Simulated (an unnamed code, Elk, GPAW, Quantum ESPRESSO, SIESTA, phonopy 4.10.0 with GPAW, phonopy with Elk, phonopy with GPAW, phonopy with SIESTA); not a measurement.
## AgI (P4/nmm): modes at Γ in several programs

Aim: the zone-centre modes of AgI (P4/nmm) from the forces on displaced atoms, in more than one program.

Method: DFT LDA, scalar-relativistic, plane waves, GPAW PAW setups (first level), in GPAW 26.7.0.

### Step 1. Starting point

The structure is tetragonal, space group P4/nmm (No. 129). Conventional cell: a = 4.580 Å, b = 4.580 Å, c = 6.000 Å, α = 90.00°, β = 90.00°, γ = 90.00°. Ag has 4 I at 2.91 Å and 4 Ag at 3.24 Å nearest. Nearest to I lie 4 Ag at 2.91 Å. Farther neighbours and most contacts between anions are not listed.

### Step 2. A first look

A cheap run with smearing and empty bands tells whether the crystal has a gap, which sets the smearing width and the k meshes later on.

This step: DFT LDA, scalar-relativistic, plane waves, PAW; PAW set soft_1 (unnamed code).

The input, input.yaml:

```yaml
crystal:
  lattice:
    - [4.58, 0.0, 0.0]
    - [0.0, 4.58, 0.0]
    - [0.0, 0.0, 6.0]
  atoms:
    - { symbol: Ag, position: [0.0, 0.0, 0.0] }
    - { symbol: Ag, position: [0.5, 0.5, 0.0] }
    - { symbol: I, position: [0.5, 0.0, 0.3] }
    - { symbol: I, position: [0.0, 0.5, 0.7] }
kpoints:
  mp_grid: { grid: [4, 4, 4] }
hamiltonian:
  xc: lda
  pseudopotentials: { kind: paw, paw: { folder: soft_1 }, xc_functional: pbe }
scf:
  occupations: { method: gaussian, width: 0.1 }
output:
  forces: true
  stress: true
  eigenvalues: true
```

Command:

```sh
> dft run input.yaml --threads 2 --pin off --max-ram 5120MiB --backend cpu --events-out ev --progress --plain --runs-dir out
```

Numbers of over 12 decimals in the logs are rounded to 6 here.

What it wrote:

```text
Engine: dft, x86_64-unknown-linux-gnu
Pseudopotentials: kind: paw
Pseudopotential: Ag, paw, valence charge 19, recommended cutoff 420 eV (normal), soft_1/Ag.paw
Pseudopotential: I, paw, valence charge 17, recommended cutoff 420 eV (normal), soft_1/I.paw
Functional definition: SPW92
  exchange = slater_x
  correlation = pw_c
Crystal: 4 atoms, lattice volume = 125.858 Å³
Basis set: ecut = 420 eV, 2469 PW (Γ)
Bands: 44, of which v1, the nominal top of the filled ones, is band 36 counted from 1 (35 counted from 0)
Symmetry: 16 space group operations
Space group: P4/nmm (ITA 129), of the structure as read, at distance tolerance 5.0e-5 Å
k-points: 18 of 64
Non-local potential: Ag, projectors of the file, l = 0: 3, l = 1: 2, l = 2: 2, l = 3: 1
Non-local potential: I, projectors of the file, l = 0: 2, l = 1: 2, l = 2: 2, l = 3: 1
[...]
Σ components = -29628.685780   (vs F -29628.685780, Δ=0.00e0)
--- Forces (eV/Å), atoms counted from 1 ---
  atom   1  Ag     0.00000000     0.00000000    -0.00000000
  atom   2  Ag     0.00000000     0.00000000     0.00000000
  atom   3  I     -0.00000000     0.00000000    -0.67592034
  atom   4  I     -0.00000000     0.00000000     0.67592034
  max |Σ_I F_I| component: 6.51e-19 eV/Å
--- Stress (GPa, compression-positive) ---
       -4.216281       0.000000       0.000000
        0.000000      -4.216281       0.000000
        0.000000       0.000000      -3.535716
  P = ⅓ Tr σ = -3.9894 GPa (-39.894 kbar)
--- Band table (eV; the first three rows and the last of 18) ---
  k-point 0: bands = [... 32 lower, 5.6203, 6.7368, 7.5194, 7.5194, 8.5849, 10.7361, 11.4891, 12.6914, ... 2 higher]
  k-point 1: bands = [... 32 lower, 5.8314, 6.4950, 7.2247, 7.2247, 9.4299, 10.9028, 11.6008, 12.7990, ... 2 higher]
  k-point 2: bands = [... 32 lower, 6.2025, 6.3754, 6.7787, 6.7787, 10.6394, 11.2140, 11.3375, 12.0451, ... 2 higher]
  k-point 17: bands = [... 32 lower, 5.1727, 5.1727, 5.8780, 5.8780, 11.9315, 11.9315, 12.5082, 12.5082, ... 2 higher]
[key lines of the parts left out:]
SCF converged after 8 iterations
Free energy (F): -29628.685780 eV
Fermi energy:    8.055343 eV
```

Wall time 0.9 s (2 threads of AMD EPYC 9R45 (Zen 5), shared host); peak memory 0.44 GiB; 1.6 s of CPU time.

Numbers from this step:

```
pressure          : -3.989 GPa
gap on the k-mesh : 1.065 eV
volume per atom   : 31.46 Å³
```

A gap of 1.1 eV opens on this mesh, so the crystal is taken as an insulator; the start stands at -4.0 GPa.

### Step 3. The level's own cell, Quantum ESPRESSO LDA

A level has its own equilibrium cell, which is sought here; levels that aren't relaxed below take the first one's cell. Plane waves with GBRV ultrasoft potentials: the basis doesn't move with the atoms and converges with the cutoff.

This step: DFT LDA, plane waves, GBRV ultrasoft pseudopotentials (Quantum ESPRESSO 7.5).

The input, relax.py:

```python
import os
import numpy as np
from ase.io import read, write
from ase.calculators.espresso import Espresso, EspressoProfile
from ase.constraints import FixSymmetry
from ase.optimize import BFGS
from ase.filters import FrechetCellFilter

def calculator(label):
    return Espresso(profile=EspressoProfile(command='mpirun -n 2 pw.x -nk 2', pseudo_dir=os.path.abspath('pseudo')), directory=label,
                    pseudopotentials={'Ag': 'Ag.upf', 'I': 'I.upf'}, kpts=(6, 6, 4),
                    input_data=dict(ecutwfc=54.0, ecutrho=324.0, occupations='smearing', smearing='gaussian', degauss=0.002, conv_thr=1e-10,
                                    mixing_beta=0.7, electron_maxstep=200, tprnfor=True, tstress=True))

atoms = read('POSCAR')
atoms.set_constraint(FixSymmetry(atoms, symprec=1e-3))
atoms.calc = calculator('relax')
opt = BFGS(FrechetCellFilter(atoms), trajectory='relax.traj')
if not opt.run(fmax=0.002, steps=80):
    raise RuntimeError('relaxation not converged')
print('cell', atoms.cell.cellpar().round(4), 'volume per atom', round(atoms.get_volume() / len(atoms), 4))
```

The input, POSCAR:

```
Ag I 
 1.0000000000000000
     4.5800000000000001    0.0000000000000000    0.0000000000000000
     0.0000000000000000    4.5800000000000001    0.0000000000000000
     0.0000000000000000    0.0000000000000000    6.0000000000000000
 Ag  I  
   2   2
Direct
  0.0000000000000000  0.0000000000000000  0.0000000000000000
  0.5000000000000000  0.5000000000000000  0.0000000000000000
  0.5000000000000000  0.0000000000000000  0.2999999999999999
  0.0000000000000000  0.5000000000000000  0.6999999999999998
```

Command:

```sh
> python relax.py
```

What it wrote:

```text

```

The run was cut off at its time limit.

The time allotted to this level ran out, so this level gives no phonons.

### Step 4. Relaxing the atoms, GPAW LDA

The cell is kept, and the atoms are brought to rest at this level, so that the force constants belong to its own geometry. Plane waves don't move with the atoms and converge with the cutoff; the PAW setups add fixed atomic parts.

This step: DFT LDA, scalar-relativistic, plane waves, GPAW PAW setups (GPAW 26.7.0).

The input, relax.py:

```python
import os
import numpy as np
from ase.io import read, write
from gpaw import GPAW, PW, FermiDirac
from ase.constraints import FixSymmetry
from ase.optimize import BFGS

def calculator(label):
    return GPAW(mode=PW(500), xc='LDA', kpts={'size': (6, 6, 4), 'gamma': True}, occupations=FermiDirac(0.01),
                convergence={'forces': 1e-4, 'density': 1e-7}, maxiter=200, txt=label + '.txt')

atoms = read('POSCAR')
atoms.set_constraint(FixSymmetry(atoms, symprec=1e-3))
atoms.calc = calculator('relax')
opt = BFGS(atoms, trajectory='relax.traj')
if not opt.run(fmax=0.002, steps=80):
    raise RuntimeError('relaxation not converged')
print('cell', atoms.cell.cellpar().round(4), 'volume per atom', round(atoms.get_volume() / len(atoms), 4))
```

POSCAR is that of step 3.

Command:

```sh
> mpirun -n 2 gpaw python relax.py
```

What it wrote:

```text
[clock times left out]
Step          Energy          fmax
BFGS:    0      -12.268334        0.615687
BFGS:    1      -12.278768        0.570550
BFGS:    2      -12.338684        0.046409
BFGS:    3      -12.339045        0.003146
BFGS:    4      -12.339046        0.000016
cell [ 4.58  4.58  6.   90.   90.   90.  ] volume per atom 31.4646
cell [ 4.58  4.58  6.   90.   90.   90.  ] volume per atom 31.4646
```

Step by step:

| step | energy less that of the first step (eV) | largest force (eV/Å) |
| --- | --- | --- |
| 1 | 0.0000 | 0.6157 |
| 2 | -0.0104 | 0.5706 |
| 3 | -0.0704 | 0.0464 |
| 4 | -0.0707 | 0.0031 |
| 5 | -0.0707 | 0.0000 |

The atoms that moved most (Å):

| atom | dx | dy | dz | length |
| --- | --- | --- | --- | --- |
| I4 | 0.000 | 0.000 | 0.112 | 0.112 |
| I3 | 0.000 | 0.000 | -0.112 | 0.112 |

Final coordinates:

```
Ag I
1.0
     4.58000    0.00000    0.00000
     0.00000    4.58000    0.00000
     0.00000    0.00000    6.00000
Ag I
2 2
Direct
  0.00000 0.00000 0.00000
  0.50000 0.50000 0.00000
  0.50000 0.00000 0.28131
  0.00000 0.50000 0.71869
```

The free energy falls by 17.7 meV an atom, and the optimiser's largest gradient ends at 1.6e-5 eV/Å.

### Step 5. Displaced cells, GPAW LDA

At the zone centre all cells move alike, so single atoms of the unit cell are moved, by 0.03 Å along the few directions that symmetry leaves unlike.

The input, forces.py:

```python
import os
import numpy as np
from ase.io import read, write
from gpaw import GPAW, PW, FermiDirac
from glob import glob
from ase.parallel import parprint, world

def calculator(label):
    return GPAW(mode=PW(500), xc='LDA', kpts={'size': (6, 6, 4), 'gamma': True}, occupations=FermiDirac(0.01),
                convergence={'forces': 1e-4, 'density': 1e-7}, maxiter=200, txt=label + '.txt')

forces = []
for name in sorted(glob('POSCAR-*')):
    atoms = read(name, format='vasp')
    atoms.calc = calculator(name.replace('POSCAR', 'disp'))
    forces.append(atoms.get_forces())
    parprint(name, 'energy', round(atoms.get_potential_energy(), 6), 'eV  largest force', round(float(abs(forces[-1]).max()), 5), 'eV/A', flush=True)
if world.rank == 0:
    np.save('forces.npy', np.array(forces))
```

Changes to POSCAR since step 4:

```diff
@@ -10,3 +10,3 @@
   0.5000000000000000  0.5000000000000000  0.0000000000000000
-  0.5000000000000000  0.0000000000000000  0.2999999999999999
-  0.0000000000000000  0.5000000000000000  0.6999999999999998
+  0.5000000000000000  0.0000000000000000  0.2813097999999999
+  0.0000000000000000  0.5000000000000000  0.7186901999999998
```

The input, displace.py:

```python
import phonopy
from phonopy.interface.calculator import read_crystal_structure, write_supercells_with_displacements

cell, info = read_crystal_structure('POSCAR', interface_mode='vasp')
ph = phonopy.Phonopy(cell, supercell_matrix=[1, 1, 1], primitive_matrix='P')
ph.generate_displacements(distance=0.03)
write_supercells_with_displacements('vasp', ph.supercell, ph.supercells_with_displacements)
ph.save('phonopy_disp.yaml')
print(len(ph.supercells_with_displacements), 'displaced supercells of', len(ph.supercell), 'atoms')
```

Command:

```sh
> python displace.py
> mpirun -n 2 gpaw python forces.py
```

What it wrote:

```text
POSCAR-001 energy -12.338111 eV  largest force 0.05747 eV/A
POSCAR-002 energy -12.338184 eV  largest force 0.05441 eV/A
POSCAR-003 energy -12.337498 eV  largest force 0.09928 eV/A
POSCAR-004 energy -12.337412 eV  largest force 0.10498 eV/A
```

Worked out from the results:

```
net force left over, by displaced cell : 0, 0, 0, 0 eV/Å
```

The largest force components lie between 0.054 and 0.10 eV/Å.

### Step 6. Force constants by phonopy, GPAW LDA

Forces over shifts give the constants, symmetry fills in the rest, and the drift of the forces is removed so that the acoustic modes vanish at Γ.

The input, phonons.py:

```python
import numpy as np
import phonopy

ph = phonopy.load('phonopy_disp.yaml', produce_fc=False, is_nac=False)
f = np.load('forces.npy')
ph.forces = f - f.mean(axis=1, keepdims=True)
ph.produce_force_constants()
ph.symmetrize_force_constants()
ph.run_qpoints([[0, 0, 0]])
print('THz', np.round(ph.qpoints.frequencies[0], 3))
ph.set_irreps([0, 0, 0], degeneracy_tolerance=0.05)
ph.show_irreps()
```

Command:

```sh
> python phonons.py
```

What it wrote:

```text
THz [-1.104 -1.104 -0.    -0.     0.     2.143  2.358  2.358  3.28   3.28
  3.342  3.371]

-------------------------------
  Irreducible representations
-------------------------------
q-point: [0. 0. 0.]
Point group: 4/mmm
Point group at q-point: 4/mmm

Original rotation matrices:

     1         2         3         4         5         6
 --------  --------  --------  --------  --------  --------
  1  0  0   0 -1  0  -1  0  0   0  1  0   1  0  0   0 -1  0
  0  1  0   1  0  0   0 -1  0  -1  0  0   0 -1  0  -1  0  0
  0  0  1   0  0  1   0  0  1   0  0  1   0  0 -1   0  0 -1

     7         8         9        10        11        12
 --------  --------  --------  --------  --------  --------
 -1  0  0   0  1  0  -1  0  0   0  1  0   1  0  0   0 -1  0
  0  1  0   1  0  0   0 -1  0  -1  0  0   0  1  0   1  0  0
  0  0 -1   0  0 -1   0  0 -1   0  0 -1   0  0 -1   0  0 -1

    13        14        15        16
 --------  --------  --------  --------
 -1  0  0   0  1  0   1  0  0   0 -1  0
  0  1  0   1  0  0   0 -1  0  -1  0  0
  0  0  1   0  0  1   0  0  1   0  0  1

Transformation matrix:

 1.000  0.000  0.000
 0.000  1.000  0.000
 0.000  0.000  1.000

Rotation matrices after transformation matrix:

     E        C4        C2        C4        C2'      C2''
 --------  --------  --------  --------  --------  --------
  1  0  0   0 -1  0  -1  0  0   0  1  0   1  0  0   0 -1  0
  0  1  0   1  0  0   0 -1  0  -1  0  0   0 -1  0  -1  0  0
  0  0  1   0  0  1   0  0  1   0  0  1   0  0 -1   0  0 -1

    C2'      C2''        i        S4        sgh       S4
 --------  --------  --------  --------  --------  --------
 -1  0  0   0  1  0  -1  0  0   0  1  0   1  0  0   0 -1  0
  0  1  0   1  0  0   0 -1  0  -1  0  0   0  1  0   1  0  0
  0  0 -1   0  0 -1   0  0 -1   0  0 -1   0  0 -1   0  0 -1

    sgv       sgd       sgv       sgd
 --------  --------  --------  --------
 -1  0  0   0  1  0   1  0  0   0 -1  0
  0  1  0   1  0  0   0 -1  0  -1  0  0
  0  0  1   0  0  1   0  0  1   0  0  1

Character table:

  1 (  -1.104): Eg
    ( 2,   0.0) ( 0,   0.0) ( 2, 180.0) ( 0,   0.0) ( 0,   0.0) ( 0,   0.0)
    ( 0,   0.0) ( 0,   0.0) ( 2,   0.0) ( 0,   0.0) ( 2, 180.0) ( 0,   0.0)
    ( 0,   0.0) ( 0,   0.0) ( 0,   0.0) ( 0,   0.0)

  3 (  -0.000): Not found. Try adjusting tolerance value in IRREPS.
    ( 3,   0.0) ( 1,   0.0) ( 1, 180.0) ( 1,   0.0) ( 1, 180.0) ( 1, 180.0)
    ( 1, 180.0) ( 1, 180.0) ( 3, 180.0) ( 1, 180.0) ( 1,   0.0) ( 1, 180.0)
    ( 1,   0.0) ( 1,   0.0) ( 1,   0.0) ( 1,   0.0)

  6 (   2.143): B1g
    ( 1,   0.0) ( 1, 180.0) ( 1,   0.0) ( 1, 180.0) ( 1,   0.0) ( 1, 180.0)
    ( 1,   0.0) ( 1, 180.0) ( 1,   0.0) ( 1, 180.0) ( 1,   0.0) ( 1, 180.0)
    ( 1,   0.0) ( 1, 180.0) ( 1,   0.0) ( 1, 180.0)

  7 (   2.358): Eu
    ( 2,   0.0) ( 0,   0.0) ( 2, 180.0) ( 0,   0.0) ( 0,   0.0) ( 0,   0.0)
    ( 0,   0.0) ( 0,   0.0) ( 2, 180.0) ( 0,   0.0) ( 2,   0.0) ( 0,   0.0)
    ( 0,   0.0) ( 0,   0.0) ( 0,   0.0) ( 0,   0.0)

  9 (   3.280): Eg
    ( 2,   0.0) ( 0,   0.0) ( 2, 180.0) ( 0,   0.0) ( 0,   0.0) ( 0,   0.0)
    ( 0,   0.0) ( 0,   0.0) ( 2,   0.0) ( 0,   0.0) ( 2, 180.0) ( 0,   0.0)
    ( 0,   0.0) ( 0,   0.0) ( 0,   0.0) ( 0,   0.0)

 11 (   3.342): Not found. Try adjusting tolerance value in IRREPS.
    ( 2,   0.0) ( 2,   0.0) ( 2,   0.0) ( 2,   0.0) ( 0,   0.0) ( 0,   0.0)
    ( 0,   0.0) ( 0,   0.0) ( 0,   0.0) ( 0,   0.0) ( 0,   0.0) ( 0,   0.0)
    ( 2,   0.0) ( 2,   0.0) ( 2,   0.0) ( 2,   0.0)
```

Worked out from the results:

| Quantity | Value |
| --- | --- |
| highest optical zone-centre mode (no LO-TO term) | 112.5 cm⁻¹ |
| lowest optical zone-centre mode | -36.83 cm⁻¹ |

No LO-TO term; unit eigenvectors of the mass-weighted matrix. The modes at Γ (shares of kinetic energy by element, %) (negative means imaginary):

| mode | frequency (cm⁻¹) | Ag % | I % |
| --- | --- | --- | --- |
| 1 | -36.8 | 62 | 38 |
| 2 | -36.8 | 62 | 38 |
| 3 | 0.0 | 46 | 54 |
| 4 | 0.0 | 46 | 54 |
| 5 | 0.0 | 46 | 54 |
| 6 | 71.5 | 100 | 0 |
| 7 | 78.6 | 54 | 46 |
| 8 | 78.6 | 54 | 46 |
| 9 | 109.4 | 38 | 62 |
| 10 | 109.4 | 38 | 62 |
| 11 | 111.5 | 54 | 46 |
| 12 | 112.5 | 0 | 100 |

Displacements in mode 1 (-36.8 cm⁻¹), the largest set to 1:
```
Ag1  1.00  0.37  0.00
Ag2 -1.00 -0.37  0.00
I3   0.73 -0.27  0.00
I4  -0.73  0.27  0.00
```

Displacements in mode 9 (109.4 cm⁻¹), the largest set to 1:
```
Ag1  0.01 -0.86  0.00
Ag2 -0.01  0.86  0.00
I3  -0.02 -1.00  0.00
I4   0.02  1.00  0.00
```

The lowest optical mode at Γ is imaginary, 37i cm⁻¹.

### Step 7. Atoms to rest in the given cell, SIESTA LDA DZP

The cell is kept, and the atoms are brought to rest at this level, so that the force constants belong to its own geometry. Strictly confined atomic orbitals (DZP) keep the basis small; forces then carry an error of the basis and a ripple from the real-space grid.

This step: DFT LDA, numerical atomic orbitals (DZP), PseudoDojo norm-conserving pseudopotentials converted to PSML (SIESTA 5.4.2).

The input, relax.py:

```python
import os
import numpy as np
from ase.io import read, write
from ase.units import Rydberg
from ase.calculators.siesta import Siesta
from ase.calculators.siesta.parameters import Species
from ase.constraints import FixSymmetry
from ase.optimize import BFGS

def calculator(label):
    return Siesta(label='siesta', directory=label, command='mpirun -n 2 siesta < PREFIX.fdf > PREFIX.out', xc='PW92', basis_set='DZP',
                  energy_shift=0.005 * Rydberg, mesh_cutoff=800 * Rydberg, spin='non-polarized', pseudo_path=os.path.abspath('pseudo'), symlink_pseudos=True,
                  species=[Species(symbol=e, basis_set='DZP', pseudopotential=e + '.psml') for e in ['Ag', 'I']],
                  fdf_arguments={'kgrid.MonkhorstPack': ['6 0 0 0.0', '0 6 0 0.0', '0 0 4 0.0'], 'SCF.DM.Tolerance': 1e-6, 'MaxSCFIterations': 200, 'SCF.MustConverge': True,
                                 'ElectronicTemperature': '0.01 eV', 'SCF.Mixer.Weight': 0.2, 'SCF.Mixer.History': 8, 'Diag.ParallelOverK': True,
                                 'Grid.CellSampling': ['0.5 0.5 0.0', '0.5 0.0 0.5', '0.0 0.5 0.5']})

atoms = read('POSCAR')
atoms.set_constraint(FixSymmetry(atoms, symprec=1e-3))
atoms.calc = calculator('relax')
opt = BFGS(atoms, trajectory='relax.traj')
if not opt.run(fmax=0.002, steps=80):
    raise RuntimeError('relaxation not converged')
print('cell', atoms.cell.cellpar().round(4), 'volume per atom', round(atoms.get_volume() / len(atoms), 4))
```

POSCAR is that of step 5.

Command:

```sh
> python relax.py
```

What it wrote:

```text
[clock times left out]
Step          Energy          fmax
BFGS:    0    -9141.572281        0.183260
BFGS:    1    -9141.573196        0.167220
BFGS:    2    -9141.577785        0.002309
BFGS:    3    -9141.577785        0.000005
cell [ 4.58  4.58  6.   90.   90.   90.  ] volume per atom 31.4646
```

The steps of the relaxation:

| step | energy less that of the first step (eV) | largest force (eV/Å) |
| --- | --- | --- |
| 1 | 0.0000 | 0.1833 |
| 2 | -0.0009 | 0.1672 |
| 3 | -0.0055 | 0.0023 |
| 4 | -0.0055 | 0.0000 |

The atoms that moved most (Å):

| atom | dx | dy | dz | length |
| --- | --- | --- | --- | --- |
| I3 | 0.000 | 0.000 | 0.030 | 0.030 |
| I4 | 0.000 | 0.000 | -0.030 | 0.030 |

Final coordinates:

```xyz
4
Lattice="4.5800 0.0000 0.0000 0.0000 4.5800 0.0000 0.0000 0.0000 6.0000" Properties=species:S:1:pos:R:3 pbc="T T T"
Ag    0.0000    0.0000    0.0000
Ag    2.2900    2.2900    0.0000
I     2.2900    0.0000    1.7182
I     0.0000    2.2900    4.2818
```

The free energy falls by 1.4 meV an atom, and the optimiser's largest gradient ends at 5.0e-6 eV/Å.

### Step 8. Forces on displaced atoms, SIESTA LDA DZP

The input, forces.py:

```python
import os
import numpy as np
from ase.io import read, write
from ase.units import Rydberg
from ase.calculators.siesta import Siesta
from ase.calculators.siesta.parameters import Species
from glob import glob

def calculator(label):
    return Siesta(label='siesta', directory=label, command='mpirun -n 2 siesta < PREFIX.fdf > PREFIX.out', xc='PW92', basis_set='DZP',
                  energy_shift=0.005 * Rydberg, mesh_cutoff=800 * Rydberg, spin='non-polarized', pseudo_path=os.path.abspath('pseudo'), symlink_pseudos=True,
                  species=[Species(symbol=e, basis_set='DZP', pseudopotential=e + '.psml') for e in ['Ag', 'I']],
                  fdf_arguments={'kgrid.MonkhorstPack': ['6 0 0 0.0', '0 6 0 0.0', '0 0 4 0.0'], 'SCF.DM.Tolerance': 1e-6, 'MaxSCFIterations': 200, 'SCF.MustConverge': True,
                                 'ElectronicTemperature': '0.01 eV', 'SCF.Mixer.Weight': 0.2, 'SCF.Mixer.History': 8, 'Diag.ParallelOverK': True,
                                 'Grid.CellSampling': ['0.5 0.5 0.0', '0.5 0.0 0.5', '0.0 0.5 0.5']})

forces = []
for name in sorted(glob('POSCAR-*')):
    atoms = read(name, format='vasp')
    atoms.calc = calculator(name.replace('POSCAR', 'disp'))
    forces.append(atoms.get_forces())
    print(name, 'energy', round(atoms.get_potential_energy(), 6), 'eV  largest force', round(float(abs(forces[-1]).max()), 5), 'eV/A', flush=True)
np.save('forces.npy', np.array(forces))
```

Changes to POSCAR since step 7:

```diff
@@ -10,3 +10,3 @@
   0.5000000000000000  0.5000000000000000  0.0000000000000000
-  0.5000000000000000  0.0000000000000000  0.2813097999999999
-  0.0000000000000000  0.5000000000000000  0.7186901999999998
+  0.5000000000000000  0.0000000000000000  0.2863587000000000
+  0.0000000000000000  0.5000000000000000  0.7136413000000000
```

displace.py is that of step 5.

Command:

```sh
> python displace.py
> python forces.py
```

What it wrote:

```text
POSCAR-001 energy -9141.576703 eV  largest force 0.06669 eV/A
POSCAR-002 energy -9141.576773 eV  largest force 0.06366 eV/A
POSCAR-003 energy -9141.576122 eV  largest force 0.10484 eV/A
POSCAR-004 energy -9141.576049 eV  largest force 0.11074 eV/A
```

Worked out from the results:

```
net force left over, by displaced cell : 2.00e-4, 2.10e-4, 1.20e-4, 1.10e-4 eV/Å
```

The largest force components lie between 0.064 and 0.11 eV/Å.

(Continued in part 2 of 2.)

[Host names and launcher messages were left out of these logs when they were recorded.]

[Logs are printed without paths, hosts, clocks, repeated set-up lines and the standing remarks that a program may print on its own settings, such as how far it seeks lower states.]

[Hosts, paths, dates, database ids (printed as entryN), source tags and the programs' standing remarks are cut or masked in the printed files.]
